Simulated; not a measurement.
# Charge state 0 of Ta_Sn in SnO2 (P4_2/mnm), part 2 of 2

Aim: the structure, spin and electronic states of Ta_Sn in SnO2 (P4_2/mnm) with charge 0. The model is a cell of 72 host atoms with 1 Sn taken out and 1 Ta put in.

Plane-wave PAW DFT, r2SCAN; relaxation and single points of a defect supercell.

So far: The structure; Relaxation, r2SCAN.

## 3. Single point on the relaxed structure

Level of this step: plane-wave PAW DFT, r2SCAN; single point of a neutral defect supercell on the structure relaxed with r2SCAN; PAW set soft_1.

Defect states can disperse in a cell of this size, so the energy is taken again at a 2×2×2 shifted mesh, on the relaxed structure. This run also reports how far each state near the gap is spread, and the spin density at the nuclei.

The sampling is now a 2×2×2 shifted mesh.

File q0_M1.point/input.yaml:

```yaml
crystal:
  checkpoint: "../q0_M1.relax.run"
  host: checkpoint
basis:
  ecutwfc: 500
  xc_grid: 2
hamiltonian:
  xc: r2scan
  pseudopotentials: { kind: paw, paw: { folder: soft_1 } }
kpoints:
  mp_grid: { grid: [2, 2, 2], shift: [0.5, 0.5, 0.5] }
magnetization:
  spin_polarized: true
  initial_magnetization: 1
  spin_locking: { lock_magnetization: hard }
scf:
  occupations: { method: fermi_dirac, width: 0.01 }
  max_iter: 100
output:
  forces: true
  eigenvalues: true
  charged_corrections:
    epsilon: [4.6, 4.6, 4.91]
    static_epsilon: [13.48, 13.48, 10.42]
    defect_position: [0.5, 0.5, 0.666667]
  eigenstates: { localisation: true }
  populations: true
  efg: {}
checkpoint:
  read: "../q0_M1.relax.run"
  write: "../q0_M1.point.run"
  compress: false
  write_wavefunctions: false
  write_every: 100000
```

Run with:

```console
$ dft run input.yaml --threads 4 --pin off --max-ram 15073MiB --backend cpu --events-out ev --progress --plain --runs-dir out
```

Numbers of over 12 decimals in the logs are rounded to 6 here.

Output:

```text
[...]
crystal.checkpoint: the structure is that of <dir>, a `relax` run, at its step 6: its result, under r2scan at a charge of 0 e; 72 atoms read, 0 with a starting moment; crystal.structure_sha256 for this input is
Sn, Ta: output.efg is read without spin–orbit coupling, which moves field gradients at and beside such atoms by some per cent and up to a factor of two; PAW files take it under magnetization.noncollinear and magnetization.spin_orbit
[...]
Crystal: 72 atoms, lattice volume = 869.415 Å³
Basis set: ecut = 500 eV, 22119 PW (Γ), exchange–correlation on 144×144×144 points (8 copies of the dense FFT grid, shifted against one another)
Bands: 384, of which v1, the nominal top of the filled ones, is band 312 counted from 1 (311 counted from 0)
Symmetry: 1 space group operations
[...]
k-points: 4 of 8 (time reversal used)
[...]
Stability of the state it starts from, as read at its close in the collinear treatment: not read, because the mixer in use, unlike msr1, does not test its closes by its own steps (another_mixer); its run was given moments
Starting moments: Σ|m| = 1 μB on 72 of 72 sites; this step starts from the density that it was given
[...]
SCF iter   9: F=-176140.393765 eV  HF=-176140.393765 eV  |F-HF|=9.20e-9  |Δ(HF+E_count)|=   3.91e-8  Δρ=7.08e-7 (↑7.08e-7 ↓6.55e-7)  dr2=9.09e-9  dr2_τ=1.45e-10  dr2_m=1.44e-10  M=1.000 μB ∫|m|=1.057 μB  ethr=1.10e-11  ⟨swp⟩=3.0  Hψ=8037  notcnv=0
SCF 1 converged in 9 iterations: F = -176140.393765 eV  dr2 = 9.09e-9
[...]
this state was not tested for a lower state beside it, because the mixer in use, unlike msr1, does not test its closes by its own steps (another_mixer; see scf.mixing.algorithm and scf.lower_state_search)
SCF converged after 9 iterations
Magnetization: 1.0000 μB (312.0000 up, 311.0000 down)
Absolute magnetization: 1.0386 μB (∫|ρ↑−ρ↓|, with the PAW one-centre terms)
[...]
Per-site moments (μB) at R_I (Å): [(0.00919881, 0.848021), (0.00870272, 0.850278), (0.00826772, 0.848083), [... 69 left out ...]
Free energy (F): -176140.393765 eV
[...]
Internal energy: -176140.393765 eV  (E = F + TS)
E sigma→0 (E₀):  -176140.393765 eV
Fermi energy:    11.888907 (↑ 12.110955, ↓ 10.360829) eV
[...]
--- Forces (eV/Å), atoms counted from 1 ---
  atom   1  Sn     0.00746208     0.00903512    -0.00133728
  atom   2  Sn     0.00205489    -0.00124458     0.01129561
  [... 15 atoms left out ...]
  atom  18  O     -0.02102404    -0.02471255    -0.01407520
  [... 9 atoms left out ...]
  atom  28  O     -0.00884329     0.01551338     0.00783958
  [... 5 atoms left out ...]
  atom  34  O     -0.01613556     0.01076260    -0.01189703
  [... 1 atom left out ...]
  atom  36  O     -0.01300651    -0.00287525    -0.01846914
  [... 8 atoms left out ...]
  atom  45  O      0.01587758    -0.01246340     0.01405649
  [... 5 atoms left out ...]
  atom  51  O      0.01107646    -0.01608786    -0.01010641
  [... 4 atoms left out ...]
  atom  56  Sn     0.00390106     0.00058955     0.00766569
  [... 5 atoms left out ...]
  atom  62  Sn    -0.00335501    -0.00474078    -0.00487517
  [... 5 atoms left out ...]
  atom  68  Ta    -0.00154769    -0.00349341     0.00253800
  [... 2 atoms left out ...]
  atom  71  O      0.02428547     0.02065414     0.01377040
  [... 1 atom left out ...]
  max |Σ_I F_I| component: 1.53e-3 eV/Å
--- PAW observables at the nuclei: V_zz in 10²¹ V/m², potentials from the cell's mean, atoms counted from 1 ---
  [... 34 lines on atoms farther from the defect left out ...]
  atom  18  O  V_zz =    -6.859986   η = 0.2871   by run symmetry: allowed
            electrostatic potential = -626.914104 V   contact ρ = 2155.621046 e/Å³   contact ρ_s (e/Å³): all electrons +0.279461, valence +0.283743
  [... 18 lines on atoms farther from the defect left out ...]
  atom  28  O  V_zz =    -6.413072   η = 0.6639   by run symmetry: allowed
[...]
atom  34  O  V_zz =    -6.422597   η = 0.6620   by run symmetry: allowed
[...]
atom  36  O  V_zz =   -10.460316   η = 0.1059   by run symmetry: allowed
[...]
atom  45  O  V_zz =    -6.416335   η = 0.6630   by run symmetry: allowed
[...]
atom  51  O  V_zz =    -6.417317   η = 0.6631   by run symmetry: allowed
[...]
atom  56  Sn V_zz =    +7.718586   η = 0.6115   by run symmetry: allowed
[...]
atom  62  Sn V_zz =    +7.721770   η = 0.6140   by run symmetry: allowed
[...]
atom  68  Ta V_zz =   +17.529776   η = 0.7830   by run symmetry: allowed
[...]
atom  71  O  V_zz =    -6.855052   η = 0.2881   by run symmetry: allowed
[...]
--- Band table (eV; the first three rows and the last of 8) ---
[...]
[... further k-points left out ...]
--- Löwdin populations: 72 sites ---
  site symbol       q [e]    m [muB]
     0     Sn     12.1669     0.0294
     1     Sn     12.1621     0.0277
  [... 15 atoms left out ...]
    17      O      6.7942     0.0093
  [... 9 atoms left out ...]
    27      O      6.7863     0.0075
  [... 5 atoms left out ...]
    33      O      6.7864     0.0075
  [... 1 atom left out ...]
    35      O      6.8653     0.0081
  [... 8 atoms left out ...]
    44      O      6.7864     0.0075
  [... 5 atoms left out ...]
    50      O      6.7865     0.0075
  [... 4 atoms left out ...]
    55     Sn     12.1648     0.0343
  [... 5 atoms left out ...]
    61     Sn     12.1648     0.0344
  [... 5 atoms left out ...]
    67     Ta     11.1463     0.0249
  [... 2 atoms left out ...]
    70      O      6.7940     0.0093
  [... 1 atom left out ...]
  spilling = 0.004975 (of n_electrons = 623.000000)
```

The job ended after 5.9 min (4 threads of Arm Neoverse V2, shared host; peak memory 8.1 GiB; 24 min of CPU time).

Under r2SCAN at a 2×2×2 shifted mesh the largest force component on this structure is 0.03 eV/Å.

States next to the filling edge at the first k-point, on the run's own zero (eigenstates.tsv). The participation number counts the atoms that a state is spread over, of 72; bands count from 0.

```csv
spin,band,energy (eV),occupation,participation,largest share on,share
down,305,8.389,1.00,35.8,O36,0.04
down,306,8.402,1.00,31.9,O17,0.06
down,307,8.466,1.00,31.0,O5,0.06
down,308,8.485,1.00,32.5,O24,0.05
down,309,8.494,1.00,44.4,O15,0.03
down,310,8.811,1.00,46.5,O9,0.03
down,311,11.924,0.00,68.8,Sn1,0.02
down,312,12.399,0.00,4.1,Ta68,0.48
down,313,13.273,0.00,5.0,Ta68,0.43
down,314,13.325,0.00,37.2,Ta68,0.10
down,315,13.565,0.00,45.1,Ta68,0.06
up,306,8.384,1.00,31.8,O17,0.06
up,307,8.447,1.00,31.3,O5,0.06
up,308,8.468,1.00,32.5,O24,0.05
up,309,8.477,1.00,44.5,O15,0.03
up,310,8.793,1.00,46.5,O9,0.03
up,311,11.875,1.00,68.8,Sn1,0.02
up,312,12.346,0.00,4.1,Ta68,0.48
up,313,13.252,0.00,5.3,Ta68,0.42
up,314,13.284,0.00,39.6,Ta68,0.09
up,315,13.516,0.00,45.0,Ta68,0.06
up,316,13.633,0.00,3.4,Ta68,0.53
```

Under r2SCAN at the first k-point of a 2×2×2 shifted mesh, the highest filled state is spin up, spread over 69 of 72 atoms, and the lowest empty one, 0.05 eV above it, is spin down, spread over 69 of 72 atoms.

Löwdin populations of the atoms near the centre, and their excess over far atoms of the same element, which can also hold differences between inequivalent host sites (the log counts sites from 0):

```csv
atom,distance from the centre (Å),electrons,excess
Ta68,0.01,11.146,-
O28,1.99,6.786,-0.077
O45,1.99,6.786,-0.077
O34,1.99,6.786,-0.077
O51,1.99,6.786,-0.077
O71,1.99,6.794,-0.069
O18,2.01,6.794,-0.069
Sn62,3.21,12.165,0.001
```

The atoms' spheres hold 0.58 of the 1 μB, none over 0.02 μB.

Contact couplings A = (2/3) μ0 ge μB gN μN ρs / (2S h), for each element's most abundant magnetic isotope:

```csv
atom,isotope,distance from the centre (Å),contact spin density (e/Å³),A (MHz)
Sn62,119Sn,3.21,7.28,-1808.7
Sn56,119Sn,3.21,7.28,-1807.7
Sn55,119Sn,5.85,6.41,-1591.0
Sn1,119Sn,5.86,6.40,-1590.0
Sn8,119Sn,7.44,5.97,-1482.4
Sn2,119Sn,7.45,5.97,-1482.1
Sn37,119Sn,5.86,5.62,-1394.7
Sn19,119Sn,5.86,5.61,-1393.3
Sn44,119Sn,5.73,5.42,-1346.0
Sn38,119Sn,5.73,5.42,-1345.7
```

## 4. Outcome

- charge: 0
- total moment: 1.00 μB, locked in the input
- energy gained in the first finished relaxation of this state as set up: 1.89 eV, from the randomly displaced start
- largest displacement from the ideal sites: 0.08 Å
- neighbours of Ta68: O 1.99, O 1.99, O 1.99, O 1.99, O 2.00, O 2.00 Å
- move of Ta68 off its site: 0.00 Å
- highest filled state at the first k-point: spin up, spread over 69 of 72 atoms
- lowest empty state at the first k-point: 0.05 eV above it, spin down, spread over 69 of 72 atoms

In words: At charge 0 the cell relaxes by 1.89 eV from its start (a figure that depends in part on that start) in its first finished relaxation; after the last one (r2SCAN) atoms stand up to 0.08 Å from the ideal sites; at the first k-point the highest filled state is spread over 69 of 72 atoms and the lowest empty one lies 0.05 eV above it. The energy fell by 1.892 eV from the randomly displaced start; against the sites as typed, O51 ends farthest off, by 0.08 Å, once the mean shift is taken out. Under r2SCAN the spin or a carrier reads as spread out; as far as it is, those hyperfine couplings shrink as the cell grows and aren't those of a centre alone. Limits: r2SCAN makes the gap too small and tends to spread out bound carriers; spin–orbit coupling, which can matter with heavy atoms, is left out.

[Logs are printed without paths, hosts, clocks, repeated set-up lines and the standing remarks that a program may print on its own settings, such as how far it seeks lower states.]

[Hosts, paths, dates, database ids (printed as entryN), source tags and the programs' standing remarks are cut or masked in the printed files.]

[A defect's name tells the site on which it was built; relaxed atoms can leave that site.]

[For some hosts the program warned that the k-mesh of the response run may be too coarse for force constants and the static dielectric constant; such warnings are not shown here.]
